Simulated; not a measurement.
# Polarisability and absorbance of two-dimensional Nb2CSe2 (model structure), part 2 of 2

Wanted: the polarisability per area and the absorbance of a Nb2CSe2 (model structure) sheet. The cell was made here by substitution or stacking, whether or not such a phase is known.

DFT, PBE, plane-wave PAW, default files, scalar-relativistic, independent-particle optical response without local fields.

So far. Step 3 (Ground state and bands): There are states at the Fermi level within the smearing, so the occupations stay smeared and the carriers get a Drude term.

### 4. Spectrum

With the density converged, the vertical transitions are summed over the zone.

This step: DFT, PBE, plane-wave PAW, default files, scalar-relativistic, independent-particle optical response without local fields.

input.yaml reads:

```yaml
crystal:
  lattice:
    - [3.3254829295, 0.0, 0.0]
    - [1.6627414647, 2.8799526968, 0.0]
    - [0.0, 0.0, 20.95]
  atoms:
    - { symbol: Nb, position: [0.3333333333, 0.3333333333, 0.4445292573] }
    - { symbol: Nb, position: [0.6666666667, 0.6666666667, 0.5554707427] }
    - { symbol: Se, position: [0.3333333333, 0.3333333333, 0.6419596905] }
    - { symbol: Se, position: [0.6666666667, 0.6666666667, 0.3580403095] }
    - { symbol: C, position: [0.0, 0.0, 0.5] }
kpoints:
  mp_grid: { grid: [12, 12, 1] }
scf:
  occupations: { method: fermi_dirac, width: 0.05 }
hamiltonian:
  xc: pbe
  pseudopotentials: { kind: paw }
output:
  optics:
    e_range: [0, 20]
    de: 0.05
    sigma: 0.1
    drude_damping: 0.03
    nscf_kmesh: { grid: [18, 18, 1] }
    bands: { spectra_wanted_up_to: 20 }
```

Run with:

```sh
> dft run input.yaml --threads 4 --pin off --max-ram 8192MiB --backend cpu --events-out ev --progress --plain --runs-dir out
```

Numbers of over 12 decimals in the logs are rounded to 6 here.

Log:

```text
[...]
Crystal: 5 atoms, lattice volume = 200.643 Å³
Basis set: ecut = 420 eV, 3983 PW (Γ)
Bands: 38, of which v1, the nominal top of the filled ones, is band 31 counted from 1 (30 counted from 0)
Symmetry: 12 space group operations
[...]
k-points: 19 of 144
[...]
SCF iter   1: F=—  HF=-20297.710500 eV  |F-HF|=—  |Δ(HF+E_count)|=         —  Δρ=3.19e-3  dr2=1.20e-1  ethr=1.77e-3  ⟨swp⟩=8.1  Hψ=3178  notcnv=0  defer=4
[...]
SCF iter  10: F=-20297.700562 eV  HF=-20297.700562 eV  |F-HF|=6.91e-11  |Δ(HF+E_count)|=  1.09e-11  Δρ=5.47e-8  dr2=8.65e-12  ethr=1.00e-12  ⟨swp⟩=11.0  Hψ=2421  notcnv=0
SCF 1 converged in 10 iterations: F = -20297.700562 eV  dr2 = 8.65e-12
[...]
WARN: output.optics: on 4 of the rows wanted, those up to 20.000 eV, the energy-loss function is not bounded in the bands left out, and is left empty along some axis. In full: what the bands over the 113 summed would add to eps1, eps2 and the energy-loss function is held between a lower and an upper bound (6 Lanczos steps). eps1, eps2 and their loss function (loss_summed_bands) are given on every row as the summed ba [...]
SCF converged after 10 iterations
Free energy (F): -20297.700562 eV
[...]
Internal energy: -20297.690008 eV  (E = F + TS)
E sigma→0 (E₀):  -20297.695285 eV
Entropy (-TS):   -0.010554 eV (-2.111 meV/atom)
Fermi energy:    2.883573 eV
[...]
--- Band table (eV; the first three rows and the last of 19) ---
  k-point 0: bands = [... 27 lower, 1.6185, 2.2194, 2.2194, 2.7219, 3.6228, 3.6228, 4.5643, 4.5643, ... 3 higher]
  k-point 1: bands = [... 27 lower, 1.6869, 1.9516, 1.9870, 2.5142, 3.5780, 3.6534, 4.5743, 4.7475, ... 3 higher]
  k-point 2: bands = [... 27 lower, 1.2839, 1.5322, 1.9263, 1.9846, 3.5816, 3.6327, 4.6998, 4.9386, ... 3 higher]
  k-point 18: bands = [... 27 lower, -0.4456, -0.1433, -0.1433, 3.4264, 3.6518, 3.6518, 5.4012, 5.4471, ... 3 higher]
```

Run time: 36 s. Hardware: 4 threads of Intel Xeon 6975P-C (Granite Rapids), shared host; peak memory 1.8 GiB; 2.3 min of CPU time.

This step gave:

| Property | Result |
| --- | --- |
| strongest absorbance peak | 3.461 eV |
| peak absorbance | 23.20 % |
| bands summed | 113 |
| spectra valid up to | 27.84 eV |
| program's estimate of the k-sum error in Im epsilon | 0.11 % |
| electrons in the f-sum | 37.54 |

The absorbance of the free sheet, E ∥ x or y has structure finer than the step of the table below, so its rows give means over 0.5 eV, whole bins alone (the curve runs from 0.3 to 20 eV). Peaks (eV: height): 3.45: 23.2, 4.65: 22.5, 5.85: 18.1, 6.55: 21.8, 7.30: 19.9, 8.85: 19.0, 10.40: 19.6.

Table of absorbance of the free sheet, E ∥ x or y by photon energy; means over each step:

```csv
photon energy (eV),"absorbance of the free sheet, E ∥ x or y (%)"
1.0,12.7
1.5,9.67
2.0,6.95
2.5,11.9
3.0,13.6
3.5,20.4
4.0,19.2
4.5,20.4
5.0,18.3
5.5,16.8
6.0,15.2
6.5,17.5
7.0,16.9
7.5,17.8
8.0,14.3
8.5,16.4
9.0,17.5
9.5,16.6
10.0,15.5
10.5,18.2
11.0,13.5
11.5,13.1
12.0,11.8
12.5,11.2
13.0,12.0
13.5,10.6
14.0,10.0
14.5,9.56
15.0,8.04
15.5,8.48
16.0,6.67
16.5,6.07
17.0,5.54
17.5,5.92
18.0,5.23
18.5,4.56
19.0,3.99
19.5,4.05
```

The Im polarisability per area, E ∥ x or y has structure finer than the step of the table below, so its rows give means over 0.5 eV, whole bins alone (the curve runs from 0.3 to 20 eV). Peaks (eV: height): 0.65: 40.3, 3.45: 14.1.

The Im polarisability per area, E ∥ x or y by photon energy; means over each step:

photon energy (eV), Im polarisability per area, E ∥ x or y (Å) and a bar:
```
      1.0       23.4 ##############################
      1.5       11.3 ##############
      2.0        5.9 #######
      2.5        8.5 ###########
      3.0        8.3 ##########
      3.5       11.8 ###############
      4.0        9.5 ############
      4.5        9.1 ###########
      5.0        7.1 #########
      5.5        5.9 #######
      6.0        4.8 ######
      6.5        5.2 ######
      7.0        4.6 ######
      7.5        4.6 ######
      8.0        3.3 ####
      8.5        3.7 ####
      9.0        3.8 ####
      9.5        3.3 ####
     10.0        2.9 ###
     10.5        3.4 ####
     11.0        2.3 ###
     11.5        2.1 ##
     12.0        1.8 ##
     12.5        1.6 ##
     13.0        1.7 ##
     13.5        1.4 #
     14.0        1.3 #
     14.5        1.2 #
     15.0        0.9 #
     15.5        0.9 #
     16.0        0.7 
     16.5        0.6 
     17.0        0.5 
     17.5        0.6 
     18.0        0.5 
     18.5        0.4 
     19.0        0.3 
     19.5        0.3
```

The Re polarisability per area, E ∥ x or y by photon energy:

```csv
photon energy (eV),"Re polarisability per area, E ∥ x or y (Å)"
0.5,-3.24
1.0,-1.76
1.5,-1.23
2.0,1.45
2.5,5.61
3.0,3.47
3.5,1.97
4.0,0.792
4.5,0.171
5.0,-1.82
5.5,-2.44
6.0,-2.31
6.5,0.521
7.0,-0.373
7.5,-2.15
8.0,-1.37
8.5,-1.32
9.0,-1.78
9.5,-1.81
10.0,-1.59
10.5,-2.22
11.0,-2.31
11.5,-1.77
12.0,-1.95
12.5,-1.63
13.0,-2.00
13.5,-1.51
14.0,-1.64
14.5,-1.52
15.0,-1.46
15.5,-1.55
16.0,-1.39
16.5,-1.30
17.0,-1.14
17.5,-1.14
18.0,-1.07
18.5,-1.01
19.0,-0.954
19.5,-0.900
20.0,-0.838
```

### 5. What came out

* gap on the path: 0 eV
* strongest absorbance peak: 3.46 eV
* peak absorbance: 23.2 %

In words: At this level (PBE, independent particles) the Nb2CSe2 sheet is metallic or nearly so and absorbs 7.9 % of green light at normal incidence. In the base run the highest peak of the absorbance, the carriers’ rise at the lowest energies apart, is 23.2 % of normally incident light, at 3.46 eV (E ∥ x, up to 20 eV). The carriers' damping of 0.03 eV is typed, not computed; it shapes the response at the lowest energies. The run has no spin polarisation; magnetic order or correlation, untested here, could change the spectrum. In the base run the cell is 20.9 Å high, and the in-plane polarisability is (ε − 1) times that height over 4π; a run in another cell uses its own height. The Fermi-Dirac width of 0.05 eV acts as an electron temperature of 580 K in the carriers' term.

[Logs are printed without paths, hosts, clocks, repeated set-up lines and the standing remarks that a program may print on its own settings, such as how far it seeks lower states.]

[Hosts, paths, dates, database ids (printed as entryN), source tags and the programs' standing remarks are cut or masked in the printed files.]
